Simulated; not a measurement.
**Band extrema and thermoelectric coefficients of CaC2**

Aim: where do the bands of CaC2 have their extrema, how heavy are electrons and holes, and what Seebeck coefficient follows?

Method: DFT PBEsol, scalar-relativistic, plane waves, PAW; PAW set soft_1.

## Step 1: Set-up

It takes space group I4/mmm (No. 139, tetragonal). The conventional cell has a = 3.869 Å, b = 3.869 Å, c = 6.404 Å, α = 90.00°, β = 90.00°, γ = 90.00°. Nearest to Ca lie 10 C at 2.58 to 2.81 Å. Nearest to C lie 1 C at 1.25 Å and 5 Ca at 2.58 to 2.81 Å. Farther neighbours are not listed.

Coordinates:

```cif
data_structure
_symmetry_space_group_name_H-M 'I4/mmm'
_symmetry_Int_Tables_number 139
_cell_length_a 3.8686
_cell_length_b 3.8686
_cell_length_c 6.4042
_cell_angle_alpha 90.000
_cell_angle_beta 90.000
_cell_angle_gamma 90.000
_cell_volume 95.85
loop_
_atom_site_label
_atom_site_type_symbol
_atom_site_symmetry_multiplicity
_atom_site_Wyckoff_symbol
_atom_site_fract_x
_atom_site_fract_y
_atom_site_fract_z
_atom_site_occupancy
Ca1 Ca 2 a 0.00000 0.00000 0.00000 1
C1 C 4 e 0.50000 0.50000 0.09789 1
```

## Step 2: A first look on a coarse mesh

A coarse mesh with broad smearing shows cheaply whether there is a gap and how far the cell is from rest. The later settings follow from it.

input.yaml reads:

```yaml
crystal:
  lattice:
    - [-1.934299, 1.934299, 3.202111]
    - [1.934299, -1.934299, 3.202111]
    - [1.934299, 1.934299, -3.202111]
  atoms:
    - { symbol: Ca, position: [0.0, 0.0, 0.0] }
    - { symbol: C, position: [0.597893, 0.597893, 0.0] }
    - { symbol: C, position: [0.402107, 0.402107, 0.0] }
kpoints:
  mp_grid: { grid: [6, 6, 6] }
hamiltonian:
  xc: pbesol
  pseudopotentials: { kind: paw, paw: { folder: soft_1 }, xc_functional: pbe }
scf:
  occupations: { method: gaussian, width: 0.1 }
output:
  forces: true
  stress: true
  eigenvalues: true
```

Command:

```bash
dft run input.yaml --threads 4 --pin off --max-ram 10240MiB --backend cpu --events-out ev --progress --plain --runs-dir out
```

Numbers of over 12 decimals in the logs are rounded to 6 here.

The log of the run:

```text
Engine: dft, aarch64-unknown-linux-gnu
Pseudopotentials: kind: paw
Pseudopotential: Ca, paw, valence charge 10, recommended cutoff 420 eV (normal), soft_1/Ca.paw
Pseudopotential: C, paw, valence charge 4, recommended cutoff 420 eV (normal), soft_1/C.paw
Functional definition: PBEsol
  exchange = pbesol_x
  correlation = pbesol_c
Crystal: 3 atoms, lattice volume = 47.923 Å³
Basis set: ecut = 420 eV, 943 PW (Γ), exchange–correlation on 60×60×60 points (8 copies of the dense FFT grid, shifted against one another)
Bands: 13, of which v1, the nominal top of the filled ones, is band 9 counted from 1 (8 counted from 0)
Symmetry: 16 space group operations
Space group: I4/mmm (ITA 139), of the structure as read, at distance tolerance 3.6e-5 Å
k-points: 30 of 216
Non-local potential: Ca, projectors of the file, l = 0: 3, l = 1: 2, l = 2: 2
Non-local potential: C, projectors of the file, l = 0: 2, l = 1: 2, l = 2: 1
PAW form: soft (Blöchl's): semilocal exchange-correlation on the pseudo side does not see the compensation charge
PAW frozen core: Ca, regenerated for the run's functional, and the local potential with it (the file was generated under x = pbe(κ = 0.804, μ = 0.219515), c = pbe(β = 0.066725))
PAW frozen core: C, regenerated for the run's functional, and the local potential with it (the file was generated under x = pbe(κ = 0.804, μ = 0.219515), c = pbe(β = 0.066725))
PAW one-centre angular grid: Ca, 110 points (default); XC on 64 Gauss nodes
PAW one-centre angular grid: C, 110 points (default); XC on 64 Gauss nodes
Initial density: superposition of atomic densities (chi_scale 0.1, normalization cell, long waves kept (reshape's long-wave potential 0.00 eV rms))
Initial wavefunctions: pseudopotential atomic-orbital guess
Functional: x = pbesol(κ = 0.804, μ = 0.123457), c = pbesol(β = 0.046)
SCF iter   1: F=—  HF=-2287.889830 eV  |F-HF|=—  |Δ(HF+E_count)|=         —  Δρ=8.20e-2  dr2=2.78e0  ethr=3.10e-3  ⟨swp⟩=5.3  Hψ=2356  notcnv=0
preconditioner: auto → none  [insulator: Δε(μ)=2.164 eV  Ē_g=15.917 eV  σ=0.100 eV  W_gap=1.00  n_scr=14 (ndim 8)  ℏωp=21.5 eV  f_vac=0.000  D(μ)=0.00/eV (n_scr^D=0)  ε∞_Penn≈2.8]
SCF iter   2: F=—  HF=-2286.939875 eV  |F-HF|=—  |Δ(HF+E_count)|=   9.50e-1  Δρ=2.91e-2  dr2=2.17e-1  ethr=3.10e-3  ⟨swp⟩=2.9  Hψ=1011  notcnv=0
SCF iter   3: F=—  HF=-2286.885090 eV  |F-HF|=—  |Δ(HF+E_count)|=   5.48e-2  Δρ=8.09e-3  dr2=1.62e-2  ethr=1.21e-3  ⟨swp⟩=3.5  Hψ=866  notcnv=0
SCF iter   4: F=—  HF=-2286.884597 eV  |F-HF|=—  |Δ(HF+E_count)|=   4.93e-4  Δρ=1.34e-3  dr2=4.95e-4  ethr=9.02e-5  ⟨swp⟩=2.0  Hψ=667  notcnv=0
SCF iter   5: F=—  HF=-2286.884825 eV  |F-HF|=—  |Δ(HF+E_count)|=   2.28e-4  Δρ=2.38e-4  dr2=2.34e-5  ethr=2.75e-6  ⟨swp⟩=2.1  Hψ=538  notcnv=0
SCF iter   6: F=—  HF=-2286.884843 eV  |F-HF|=—  |Δ(HF+E_count)|=   1.86e-5  Δρ=3.49e-5  dr2=4.41e-7  ethr=1.30e-7  ⟨swp⟩=2.1  Hψ=542  notcnv=0
SCF iter   7: F=-2286.884843 eV  HF=-2286.884843 eV  |F-HF|=2.35e-10  |Δ(HF+E_count)|=   4.89e-8  Δρ=5.00e-6  dr2=7.91e-9  ethr=5.56e-10  ⟨swp⟩=6.1  Hψ=2089  notcnv=0
SCF 1 converged in 7 iterations: F = -2286.884843 eV  dr2 = 7.91e-9
  greatest PAW one-centre occupation: 0.995 electrons in one spin orbital (limit 2), on the Ca atom at site 0 (counted from 0), in its partial waves of l = 0
SCF converged after 7 iterations
Free energy (F): -2286.884843 eV
Harris-Foulkes:  -2286.884843 eV  (|F-HF|=2.35e-10)
Internal energy: -2286.884843 eV  (E = F + TS)
E sigma→0 (E₀):  -2286.884843 eV
Fermi energy:    5.463883 eV
--- Per-component energies (eV) ---
  E_band       = -151.704261
  E_kinetic    = 420.583778
  E_local      = -949.051327  (includes V_loc(G=0)·N_el)
  E_nonlocal   = 140.705106
  E_hartree    = 296.962363
  E_xc         = -217.709515
  E_vxc        = -270.419029  (∫ρ·V_xc dr)
  E_paw        = -1035.374127  (= ΣΔE_a)
  E_vpaw       = -87.447697  (= ΣTr[D̂ρ^β])
  E_aug_tail   = 0.000027  (compensation charges beyond the density's cutoff)
  E_ewald      = -943.162143
  E_core_change = 0.160995  (= ΣΔE_core)
  E_smearing   = -0.000000  (= −TS)
  E_closure    = -0.000000  (closes the sum)
  Σ components = -2286.884843   (vs F -2286.884843, Δ=0.00e0)
--- Forces (eV/Å), atoms counted from 1 ---
  atom   1  Ca    -0.00000000    -0.00000000    -0.00000000
  atom   2  C     -0.00000000    -0.00000000     0.56461728
  atom   3  C      0.00000000     0.00000000    -0.56461728
  max |Σ_I F_I| component: 1.39e-17 eV/Å
--- Stress (GPa, compression-positive) ---
       -1.804983      -0.000000       0.000000
       -0.000000      -1.804983      -0.000000
        0.000000      -0.000000      -0.644094
  P = ⅓ Tr σ = -1.4180 GPa (-14.180 kbar)
--- Band table (eV; the first three rows and the last of 30) ---
  k-point 0: bands = [... 5 lower, 2.1502, 2.6488, 3.8896, 3.8896, 8.0417, 8.0417, 9.1829, 10.0215]
  k-point 1: bands = [... 5 lower, 1.9893, 2.3524, 3.5827, 3.6614, 7.4013, 9.1050, 10.0227, 10.5453]
  k-point 2: bands = [... 5 lower, 1.8754, 1.9641, 3.3686, 3.6974, 6.4555, 11.1154, 11.2033, 11.5274]
  k-point 29: bands = [... 5 lower, 0.3446, 3.2587, 3.2587, 4.8568, 8.0445, 10.7154, 11.1675, 11.5643]
```

Wall time 0.56 s (4 threads of Arm Neoverse V1, shared host); peak memory 0.29 GiB.

Numbers from this step:

| Item | Value |
| --- | --- |
| free energy | -2286.8848 eV |
| pressure | -1.418 GPa |
| energy per atom | -762.2949 eV |
| volume per atom | 15.97 Å³/atom |
| VBM k | -0.5, -0.5, -0.5 |
| CBM k | 0, 0, -0.5 |
| gap on the ground-state mesh | 1.220 eV |
| direct gap on the ground-state mesh | 2.275 eV |

Force by atom:

| atom | x (eV/Å) | y (eV/Å) | z (eV/Å) | size |
| --- | --- | --- | --- | --- |
| Ca1 | 0.000 | 0.000 | 0.000 | 0.000 |
| C2 | 0.000 | 0.000 | 0.565 | 0.565 |
| C3 | 0.000 | 0.000 | -0.565 | 0.565 |

The cell starts stretched (-1.4 GPa), and the mesh shows a gap of 1.22 eV.

[end of part 1 of 4]

[Launcher and loader lines and one remark on files are left out of these logs.]

[Logs are printed without paths, hosts, clocks, repeated set-up lines and the standing remarks that a program may print on its own settings, such as how far it seeks lower states.]

[Hosts, paths, dates, database ids (printed as entryN), source tags and the programs' standing remarks are cut or masked in the printed files.]
